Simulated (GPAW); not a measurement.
Two runs on CuCl (Nantokite).

The database entry behind the starting cell differs from later determinations by our own check (0.1 to 0.3 % short, probably kX units), so it need not match the best structure at ambient conditions.

```xyz
2
Lattice="0.0000 2.7028 2.7028 2.7028 0.0000 2.7028 2.7028 2.7028 0.0000" Properties=species:S:1:pos:R:3 pbc="T T T"
Cu    0.0000    0.0000    0.0000
Cl    1.3514    1.3514    1.3514
```

The cell and positions come from the Crystallography Open Database and are kept as given unless a step says otherwise.

The first (GPAW, one-shot HSE06 on PBE, PAW, 6×6×6 mesh, static) moved the gap on the mesh from 0.54 eV to 2.74 eV.

Q: What gap does the second give (GPAW, G0W0 on PBE, PAW, 6×6×6 mesh, 272 bands, screening to 210 eV, Godby-Needs plasmon pole)?

1.49 eV, that is −1.25 eV from the first. The hybrid holds a fixed share of exchange, while G0W0 computes the screening of this system.

These stock PAW sets were not made for GW.

In the G0W0 run levels were corrected at 1 k point alone, so a gap called «on the mesh» is the least over those, and an edge elsewhere would be missed.

Measured cost of this study's runs, whether or not they are used above (GPAW, CuCl, 2 atoms, cutoff 600 eV), all on 8 MPI ranks of Intel Xeon 6975P-C (Granite Rapids), shared host:

| run | level | k-mesh | bands | screening cutoff | frequencies | wall time |
| --- | --- | --- | --- | --- | --- | --- |
| SCF | PBE | 8×8×8 | – | – | – | 4.3 s |
| states at fixed density | PBE | 6×6×6 | 597 | – | – | 8.2 s |
| G0W0 | PBE | 6×6×6 | 272 | 210 eV | plasmon pole | 3.7 min |
| hybrid levels | HSE06 on PBE | 6×6×6 | – | – | – | 4.4 s |

Each time is that of one step. Some steps read the files of earlier runs, which need not all be listed here.

[Paths, hosts, dates, memory and timing lines, banners, echoed tables and standing remarks are left out of the program output.]

[Logs are printed without paths, hosts, clocks, repeated set-up lines and the standing remarks that a program may print on its own settings, such as how far it seeks lower states.]

[Runs of the session that timed out or met a known fault of the program may be left out.]

[Hosts, paths, dates, database ids (printed as entryN), source tags and the programs' standing remarks are cut or masked in the printed files.]
